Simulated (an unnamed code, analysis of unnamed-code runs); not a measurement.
# The substitutional impurity Se_Cl in Li2ZnCl4 (Fd-3m) at charge −1

One charge state (−1) of a substitutional impurity in Li2ZnCl4 (Fd-3m), run in a cell of 56 host atoms with 1 Cl taken out and 1 Se put in.

Method: plane-wave PAW DFT, PBEsol; relaxation and single points of a defect supercell at fixed charge in a uniform background, in the unnamed code.

## (1) Starting point

The cell holds 56 atoms: 16 Li, 8 Zn, 31 Cl and 1 Se. Cell: a = 10.232 Å, b = 10.232 Å, c = 10.232 Å, α = 90.0°, β = 90.0°, γ = 90.0°. It derives from Li2ZnCl4 (space group Fd-3m). Nearest the centre at fractional (0.378, 0.622, 0.622): Se26 at 0.00 Å, Zn22 at 2.28 Å, Li1 at 2.52 Å, Li6 at 2.52 Å, Li12 at 2.52 Å, Cl56 at 3.52 Å, Cl51 at 3.52 Å, Cl33 at 3.52 Å. The cell carries charge −1.

Screening for the image-charge correction: ε∞ = 3.24, ε0 = 8.04, from a response run on this crystal (DFPT, PBEsol) at that run's own cell.

The cell's shortest repeat is 10.2 Å.

## (2) Relaxation, PBEsol

Random displacements of about 0.05 Å break the site symmetry at the start, so that the relaxation can reach a distorted minimum if there is one. Forces are taken at the zone centre alone. The cell holds 1 electron more than the neutral one, with a uniform background that keeps it neutral on the whole.

qm1.relax_smeared/input.yaml

```yaml
crystal:
  lattice:
    - [10.23227833, 0.0, 0.0]
    - [0.0, 10.23227833, 0.0]
    - [0.0, 0.0, 10.23227833]
  atoms:
    - { symbol: Li, position: [0.375, 0.375, 0.625] }
    - { symbol: Li, position: [0.375, 0.875, 0.125] }
    - { symbol: Li, position: [0.875, 0.375, 0.125] }
    - { symbol: Li, position: [0.875, 0.875, 0.625] }
    - { symbol: Li, position: [0.375, 0.125, 0.875] }
    - { symbol: Li, position: [0.375, 0.625, 0.375] }
    - { symbol: Li, position: [0.875, 0.125, 0.375] }
    - { symbol: Li, position: [0.875, 0.625, 0.875] }
    - { symbol: Li, position: [0.125, 0.125, 0.625] }
    - { symbol: Li, position: [0.125, 0.625, 0.125] }
    - { symbol: Li, position: [0.625, 0.125, 0.125] }
    - { symbol: Li, position: [0.625, 0.625, 0.625] }
    - { symbol: Li, position: [0.125, 0.375, 0.875] }
    - { symbol: Li, position: [0.125, 0.875, 0.375] }
    - { symbol: Li, position: [0.625, 0.375, 0.375] }
    - { symbol: Li, position: [0.625, 0.875, 0.875] }
    - { symbol: Zn, position: [0.0, 0.0, 0.0] }
    - { symbol: Zn, position: [0.0, 0.5, 0.5] }
    - { symbol: Zn, position: [0.5, 0.0, 0.5] }
    - { symbol: Zn, position: [0.5, 0.5, 0.0] }
    - { symbol: Zn, position: [0.25, 0.25, 0.25] }
    - { symbol: Zn, position: [0.25, 0.75, 0.75] }
    - { symbol: Zn, position: [0.75, 0.25, 0.75] }
    - { symbol: Zn, position: [0.75, 0.75, 0.25] }
    - { symbol: Cl, position: [0.37837204, 0.12162796, 0.12162796] }
    - { symbol: Cl, position: [0.37837204, 0.62162796, 0.62162796] }
    - { symbol: Cl, position: [0.87837204, 0.12162796, 0.62162796] }
    - { symbol: Cl, position: [0.87837204, 0.62162796, 0.12162796] }
    - { symbol: Cl, position: [0.37162796, 0.37162796, 0.87162796] }
    - { symbol: Cl, position: [0.37162796, 0.87162796, 0.37162796] }
    - { symbol: Cl, position: [0.87162796, 0.37162796, 0.37162796] }
    - { symbol: Cl, position: [0.87162796, 0.87162796, 0.87162796] }
    - { symbol: Cl, position: [0.37837204, 0.37837204, 0.37837204] }
    - { symbol: Cl, position: [0.37837204, 0.87837204, 0.87837204] }
    - { symbol: Cl, position: [0.87837204, 0.37837204, 0.87837204] }
    - { symbol: Cl, position: [0.87837204, 0.87837204, 0.37837204] }
    - { symbol: Cl, position: [0.37162796, 0.12837204, 0.62837204] }
    - { symbol: Cl, position: [0.37162796, 0.62837204, 0.12837204] }
    - { symbol: Cl, position: [0.87162796, 0.12837204, 0.12837204] }
    - { symbol: Cl, position: [0.87162796, 0.62837204, 0.62837204] }
    - { symbol: Cl, position: [0.12837204, 0.37162796, 0.62837204] }
    - { symbol: Cl, position: [0.12837204, 0.87162796, 0.12837204] }
    - { symbol: Cl, position: [0.62837204, 0.37162796, 0.12837204] }
    - { symbol: Cl, position: [0.62837204, 0.87162796, 0.62837204] }
    - { symbol: Cl, position: [0.12837204, 0.12837204, 0.87162796] }
    - { symbol: Cl, position: [0.12837204, 0.62837204, 0.37162796] }
    - { symbol: Cl, position: [0.62837204, 0.12837204, 0.37162796] }
    - { symbol: Cl, position: [0.62837204, 0.62837204, 0.87162796] }
    - { symbol: Cl, position: [0.12162796, 0.37837204, 0.12162796] }
    - { symbol: Cl, position: [0.12162796, 0.87837204, 0.62162796] }
    - { symbol: Cl, position: [0.62162796, 0.37837204, 0.62162796] }
    - { symbol: Cl, position: [0.62162796, 0.87837204, 0.12162796] }
    - { symbol: Cl, position: [0.12162796, 0.12162796, 0.37837204] }
    - { symbol: Cl, position: [0.12162796, 0.62162796, 0.87837204] }
    - { symbol: Cl, position: [0.62162796, 0.12162796, 0.87837204] }
    - { symbol: Cl, position: [0.62162796, 0.62162796, 0.37837204] }
  supercell: [1, 1, 1]
  defects: [{ substitution: { at: 25, symbol: Se } }]
total_charge: -1
basis:
  ecutwfc: 420
  xc_grid: 2
hamiltonian:
  xc: pbesol
  pseudopotentials: { kind: paw, paw: { folder: soft_1 }, xc_functional: pbe }
kpoints:
  mp_grid: { grid: [1, 1, 1] }
scf:
  occupations: { method: fermi_dirac, width: 0.01 }
  max_iter: 100
output:
  forces: true
  charged_corrections: { epsilon: 3.24, static_epsilon: 8.04 }
relax:
  f_tol: 0.01
  max_steps: 80
  random_displacement: { amplitude: 0.05, seed: 9895 }
checkpoint:
  write: "../qm1.relax_smeared.run"
  compress: false
  write_wavefunctions: true
  write_every: 100000
```

Command:

```console
dft run input.yaml --threads 4 --pin off --max-ram 7536MiB --backend cpu --events-out ev --progress --plain --runs-dir out
```

Numbers of over 12 decimals in the logs are rounded to 6 here.

Log:

```text
[... repeated set-up lines and file paths are left out, and long positions are rounded to six places ...]
Engine: dft, aarch64-unknown-linux-gnu
Pseudopotentials: kind: paw
Pseudopotential: Li, paw, valence charge 3, recommended cutoff 420 eV (normal), soft_1/Li.paw
Pseudopotential: Zn, paw, valence charge 12, recommended cutoff 420 eV (normal), soft_1/Zn.paw
Pseudopotential: Cl, paw, valence charge 7, recommended cutoff 420 eV (normal), soft_1/Cl.paw
Pseudopotential: Se, paw, valence charge 16, recommended cutoff 420 eV (normal), soft_1/Se.paw
Functional definition: PBEsol
  exchange = pbesol_x
  correlation = pbesol_c
Crystal: 56 atoms, lattice volume = 1071.315 Å³
Basis set: ecut = 420 eV, 20863 PW (Γ), exchange–correlation on 144×144×144 points (8 copies of the dense FFT grid, shifted against one another)
Bands: 245, of which v1, the nominal top of the filled ones, is band 189 counted from 1 (188 counted from 0)
Symmetry: 1 space group operations
k-points: 1
Non-local potential: Li, projectors of the file, l = 0: 3, l = 1: 2, l = 2: 1
Non-local potential: Zn, projectors of the file, l = 0: 2, l = 1: 2, l = 2: 3, l = 3: 1
Non-local potential: Cl, projectors of the file, l = 0: 2, l = 1: 2, l = 2: 1
Non-local potential: Se, projectors of the file, l = 0: 2, l = 1: 2, l = 2: 3, l = 3: 1
PAW form: soft (Blöchl's): semilocal exchange-correlation on the pseudo side does not see the compensation charge
PAW frozen core: Zn, regenerated for the run's functional, and the local potential with it (the file was generated under x = pbe(κ = 0.804, μ = 0.219515), c = pbe(β = 0.066725))
PAW frozen core: Cl, regenerated for the run's functional, and the local potential with it (the file was generated under x = pbe(κ = 0.804, μ = 0.219515), c = pbe(β = 0.066725))
PAW frozen core: Se, regenerated for the run's functional, and the local potential with it (the file was generated under x = pbe(κ = 0.804, μ = 0.219515), c = pbe(β = 0.066725))
PAW one-centre angular grid: Li, 110 points (default); XC on 64 Gauss nodes
PAW one-centre angular grid: Zn, 590 points (default); XC on 64 Gauss nodes
PAW one-centre angular grid: Cl, 110 points (default); XC on 64 Gauss nodes
PAW one-centre angular grid: Se, 590 points (default); XC on 64 Gauss nodes
Initial density: superposition of atomic densities (chi_scale 0.1, normalization cell, long waves kept (reshape's long-wave potential 0.31 eV rms))
Initial wavefunctions: pseudopotential atomic-orbital guess
Functional: x = pbesol(κ = 0.804, μ = 0.123457), c = pbesol(β = 0.046)
SCF iter   1: F=—  HF=-67901.351676 eV  |F-HF|=—  |Δ(HF+E_count)|=         —  Δρ=7.87e-2  dr2=5.33e1  ethr=3.10e-3  ⟨swp⟩=8.0  Hψ=1245  notcnv=0  defer=41
preconditioner: auto → Resta (q_TF=auto, 2.293 Å⁻¹)  ε∞=3.4  [insulator: Δε(μ)=3.392 eV  Ē_g=13.405 eV  σ=0.010 eV  W_gap=1.00  n_scr=202 (ndim 8)  ℏωp=20.8 eV  f_vac=0.000  D(μ)=0.00/eV (n_scr^D=0)  ε∞_Penn≈3.4]
SCF iter   2: F=—  HF=-67884.739647 eV  |F-HF|=—  |Δ(HF+E_count)|=    1.66e1  Δρ=1.42e-2  dr2=4.61e0  ethr=3.10e-3  ⟨swp⟩=4.0  Hψ=596  notcnv=0  defer=48
SCF iter   3: F=—  HF=-67882.558822 eV  |F-HF|=—  |Δ(HF+E_count)|=    2.18e0  Δρ=1.13e-2  dr2=1.95e0  ethr=1.22e-3  ⟨swp⟩=2.0  Hψ=425  notcnv=0  defer=49
SCF iter   4: F=—  HF=-67882.178608 eV  |F-HF|=—  |Δ(HF+E_count)|=   3.80e-1  Δρ=6.28e-3  dr2=2.99e-1  ethr=5.16e-4  ⟨swp⟩=3.0  Hψ=608  notcnv=0  defer=49
SCF iter   5: F=—  HF=-67882.217653 eV  |F-HF|=—  |Δ(HF+E_count)|=   3.90e-2  Δρ=1.39e-3  dr2=2.72e-2  ethr=7.92e-5  ⟨swp⟩=3.0  Hψ=469  notcnv=0  defer=49
SCF iter   6: F=—  HF=-67882.206986 eV  |F-HF|=—  |Δ(HF+E_count)|=   1.07e-2  Δρ=9.19e-4  dr2=5.70e-3  ethr=7.19e-6  ⟨swp⟩=2.0  Hψ=379  notcnv=0  defer=49
SCF iter   7: F=—  HF=-67882.207024 eV  |F-HF|=—  |Δ(HF+E_count)|=   3.72e-5  Δρ=3.88e-4  dr2=1.01e-3  ethr=1.51e-6  ⟨swp⟩=2.0  Hψ=379  notcnv=0  defer=49
SCF iter   8: F=—  HF=-67882.209625 eV  |F-HF|=—  |Δ(HF+E_count)|=   2.60e-3  Δρ=2.37e-4  dr2=3.50e-4  ethr=2.67e-7  ⟨swp⟩=2.0  Hψ=337  notcnv=0  defer=49
SCF iter   9: F=—  HF=-67882.209485 eV  |F-HF|=—  |Δ(HF+E_count)|=   1.39e-4  Δρ=6.58e-5  dr2=2.74e-5  ethr=9.26e-8  ⟨swp⟩=2.0  Hψ=458  notcnv=0  defer=49
SCF iter  10: F=-67882.209497 eV  HF=-67882.209496 eV  |F-HF|=1.29e-6  |Δ(HF+E_count)|=   1.06e-5  Δρ=1.57e-5  dr2=2.04e-6  ethr=6.61e-10  ⟨swp⟩=3.0  Hψ=925  notcnv=0
SCF 1 converged in 10 iterations: F = -67882.209497 eV  dr2 = 2.04e-6
  greatest PAW one-centre occupation: 1.000 electrons in one spin orbital (limit 2), on the Se atom at site 25 (counted from 0), in its partial waves of l = 2
relax step   1: F+E_penalty+E_count = -67882.20949738 eV  Δ(F+E_penalty+E_count) = +0.000e0 eV  max|allowed force component| = 8.224e-1 eV/Å  Δτ_max = 0.0000 Å  (10 SCF iters, dr2 threshold 2.50e-6 eV, accepted)
[... the SCF cycles and remarks between the steps are left out from here to the last step ...]
relax step   2: F+E_penalty+E_count = -67882.64779263 eV  Δ(F+E_penalty+E_count) = -4.383e-1 eV  max|allowed force component| = 4.388e-1 eV/Å  Δτ_max = 0.1718 Å  (6 SCF iters, dr2 threshold 4.23e-5 eV, accepted)
relax step   3: F+E_penalty+E_count = -67882.77014774 eV  Δ(F+E_penalty+E_count) = -1.224e-1 eV  max|allowed force component| = 1.041e-1 eV/Å  Δτ_max = 0.1021 Å  (6 SCF iters, dr2 threshold 1.20e-5 eV, accepted)
relax step   4: F+E_penalty+E_count = -67882.77787470 eV  Δ(F+E_penalty+E_count) = -7.727e-3 eV  max|allowed force component| = 1.715e-2 eV/Å  Δτ_max = 0.0392 Å  (7 SCF iters, dr2 threshold 6.77e-7 eV, accepted)
SCF iter   1: F=—  HF=-67882.776255 eV  |F-HF|=—  |Δ(HF+E_count)|=         —  Δρ=3.50e-4  dr2=8.59e-4  ethr=4.83e-6  ⟨swp⟩=6.0  Hψ=801  notcnv=0  defer=49
SCF iter   2: F=—  HF=-67882.776199 eV  |F-HF|=—  |Δ(HF+E_count)|=   5.64e-5  Δρ=1.79e-4  dr2=2.05e-4  ethr=2.27e-7  ⟨swp⟩=2.0  Hψ=390  notcnv=0  defer=49
SCF iter   3: F=—  HF=-67882.776202 eV  |F-HF|=—  |Δ(HF+E_count)|=   2.75e-6  Δρ=3.33e-5  dr2=9.47e-6  ethr=5.43e-8  ⟨swp⟩=2.0  Hψ=385  notcnv=0  defer=49
SCF iter   4: F=—  HF=-67882.778322 eV  |F-HF|=—  |Δ(HF+E_count)|=   2.12e-3  Δρ=2.35e-5  dr2=3.78e-6  ethr=2.50e-9  ⟨swp⟩=3.0  Hψ=386  notcnv=0  defer=49
SCF iter   5: F=—  HF=-67882.778320 eV  |F-HF|=—  |Δ(HF+E_count)|=   1.24e-6  Δρ=4.79e-6  dr2=3.22e-7  ethr=9.99e-10  ⟨swp⟩=2.0  Hψ=333  notcnv=0  defer=49
SCF iter   6: F=-67882.778320 eV  HF=-67882.778320 eV  |F-HF|=2.62e-10  |Δ(HF+E_count)|=   7.80e-8  Δρ=1.85e-6  dr2=3.98e-8  ethr=2.65e-11  ⟨swp⟩=5.0  Hψ=819  notcnv=0
SCF 5 converged in 6 iterations: F = -67882.778320 eV  dr2 = 3.98e-8
relax step   5: F+E_penalty+E_count = -67882.77832039 eV  Δ(F+E_penalty+E_count) = -4.457e-4 eV  max|allowed force component| = 3.431e-3 eV/Å  Δτ_max = 0.0090 Å  (6 SCF iters, accepted)
NSCF: frozen V_eff on 1 k-points
the band table was solved once a step of the walk had ended and its energy, with any forces and stress, was formed, with the checks that follow a solve (1285 applications of the Hamiltonian). They found nothing against the state; [...]
SCF converged after 6 iterations
Free energy (F): -67882.778320 eV
Harris-Foulkes:  -67882.778320 eV  (|F-HF|=2.62e-10)
Internal energy: -67882.778320 eV  (E = F + TS)
E sigma→0 (E₀):  -67882.778320 eV
Fermi energy:    5.371575 eV
--- Per-component energies (eV) ---
  E_band       = -2473.570069
  E_kinetic    = 6304.732370
  E_local      = -31140.940033  (includes V_loc(G=0)·N_el)
  E_nonlocal   = 6910.752805
  E_hartree    = 11842.125084
  E_xc         = -4157.860894
  E_vxc        = -4298.063577  (∫ρ·V_xc dr)
  E_paw        = -37236.440070  (= ΣΔE_a)
  E_vpaw       = -3934.314880  (= ΣTr[D̂ρ^β])
  E_aug_tail   = 0.005083  (compensation charges beyond the density's cutoff)
  E_ewald      = -20414.971362
  E_core_change = 9.818697  (= ΣΔE_core)
  E_smearing   = -0.000000  (= −TS)
  E_closure    = -0.000000  (closes the sum)
  E_deformation_potential = -10.856425  (in the stress; not in F)
  Σ components = -67882.778320   (vs F -67882.778320, Δ=0.00e0)
--- Forces (eV/Å), atoms counted from 1 ---
  atom   1  Li     0.00089768     0.00090988    -0.00088014
  atom   2  Li    -0.00040428     0.00037249     0.00054099
  [... 3 atoms left out ...]
  atom   6  Li     0.00059428    -0.00153646     0.00082819
  [... 5 atoms left out ...]
  atom  12  Li    -0.00087734    -0.00081172    -0.00148165
  [... 9 atoms left out ...]
  atom  22  Zn     0.00343242    -0.00326595    -0.00340818
  [... 3 atoms left out ...]
  atom  26  Se    -0.00020517     0.00075177     0.00089617
  [... 6 atoms left out ...]
  atom  33  Cl     0.00102620     0.00024154     0.00035682
  [... 7 atoms left out ...]
  atom  41  Cl    -0.00038425    -0.00042213    -0.00030394
  [... 4 atoms left out ...]
  atom  46  Cl    -0.00117955    -0.00032880     0.00016145
  [... 4 atoms left out ...]
  atom  51  Cl    -0.00024788     0.00035654    -0.00043213
  [... 4 atoms left out ...]
  atom  56  Cl    -0.00061758    -0.00044912     0.00037677
  max |Σ_I F_I| component: 1.09e-4 eV/Å
--- Charged-cell corrections in eV (Makov–Payne, q = -1.000 e, ε = 8.040) ---
  F (periodic)     = -67882.778320  (uncorrected; the corrections below are reported, never added to it)
  E_corr1          = +0.248312  (monopole, q²α_M/2εL)
  F Makov-Payne    = -67882.530008  (F + E_corr1; no measured alignment; for a localised charge, not one spread in a band: unchecked)
  no potential alignment in this run, which stands beside a crystal: run the host's input off dft write-host-input, and read the two finished runs by dft place-levels (neither reads a slab, a wire or a sheet, whose cell leaves a vacuum)
--- Band table (eV) ---
  k-point 0: bands = ["-40.7583", "-40.7472", "-40.7464", "-40.7462", [... 237 left out ...] "11.9923", "11.9925", "12.0675", "12.1384"]
--- Relaxed structure (5 steps of the walk, 5 accepted, 0 SCFs on fresh bases) ---
  F+E_penalty+E_count = -67882.77832039 eV   max|allowed force component| = 3.431e-3 eV/Å
  atoms:
    - { symbol: Li, position: [0.371914, 0.377520, 0.626904] }
    - { symbol: Li, position: [0.373567, 0.875042, 0.121138] }
    [... 3 atoms left out ...]
    - { symbol: Li, position: [0.372035, 0.627558, 0.377023] }
    [... 5 atoms left out ...]
    - { symbol: Li, position: [0.621817, 0.627385, 0.627024] }
    [... 9 atoms left out ...]
    - { symbol: Zn, position: [0.256913, 0.742461, 0.741988] }
    [... 3 atoms left out ...]
    - { symbol: Se, position: [0.384277, 0.615059, 0.614555] }
    [... 6 atoms left out ...]
    - { symbol: Cl, position: [0.377853, 0.373597, 0.373072] }
    [... 7 atoms left out ...]
    - { symbol: Cl, position: [0.122291, 0.365911, 0.628540] }
    [... 4 atoms left out ...]
    - { symbol: Cl, position: [0.122344, 0.629040, 0.365398] }
    [... 4 atoms left out ...]
    - { symbol: Cl, position: [0.625798, 0.373575, 0.621007] }
    [... 4 atoms left out ...]
    - { symbol: Cl, position: [0.625827, 0.621503, 0.373098] }
```

It took 59 s on 4 threads of Arm Neoverse N1, shared host; peak memory 1.2 GiB; 3.6 min of CPU time.

The steps of the relaxation:

| step | energy less that of the first step (eV) | largest force component (eV/Å) |
| --- | --- | --- |
| 1 | 0.0000 | 0.8224 |
| 2 | -0.4383 | 0.4388 |
| 3 | -0.5607 | 0.1041 |
| 4 | -0.5684 | 0.0171 |
| 5 | -0.5688 | 0.0034 |

The atoms that moved most (Å, from the sites as typed, ahead of the random displacement, the mean shift of all atoms taken out):

| atom | dx | dy | dz | length |
| --- | --- | --- | --- | --- |
| Zn22 | 0.076 | -0.076 | -0.075 | 0.131 |
| Se26 | 0.065 | -0.066 | -0.066 | 0.114 |
| Li13 | 0.017 | 0.091 | -0.016 | 0.094 |
| Li14 | 0.016 | -0.016 | 0.091 | 0.094 |
| Li16 | -0.090 | -0.016 | -0.016 | 0.093 |
| Cl54 | -0.050 | 0.039 | 0.051 | 0.082 |
| Cl41 | -0.057 | -0.057 | 0.008 | 0.081 |
| Cl30 | -0.008 | 0.058 | -0.057 | 0.081 |

The largest force component ends at 0.0034 eV/Å, within the tolerance of 0.01 eV/Å. The energy fell by 0.57 eV, counted from the randomly displaced start.

Neighbours of Se26 at the end:

| atom | distance (Å) |
| --- | --- |
| Zn22 | 2.258 |
| Li6 | 2.437 |
| Li1 | 2.437 |
| Li12 | 2.437 |
| Cl33 | 3.495 |
| Cl51 | 3.495 |
| Cl56 | 3.495 |
| Cl46 | 3.702 |
| Cl41 | 3.702 |
| Cl29 | 3.702 |
| Cl30 | 3.703 |
| Cl44 | 3.703 |
| Cl48 | 3.703 |

(Continued in part 2 of 2.)

[Logs are printed without paths, hosts, clocks, repeated set-up lines and the standing remarks that a program may print on its own settings, such as how far it seeks lower states.]

[Hosts, paths, dates, database ids (printed as entryN), source tags and the programs' standing remarks are cut or masked in the printed files.]

[A defect's name tells the site on which it was built; relaxed atoms can leave that site.]

[For some hosts the program warned that the k-mesh of the response run may be too coarse for force constants and the static dielectric constant; such warnings are not shown here.]
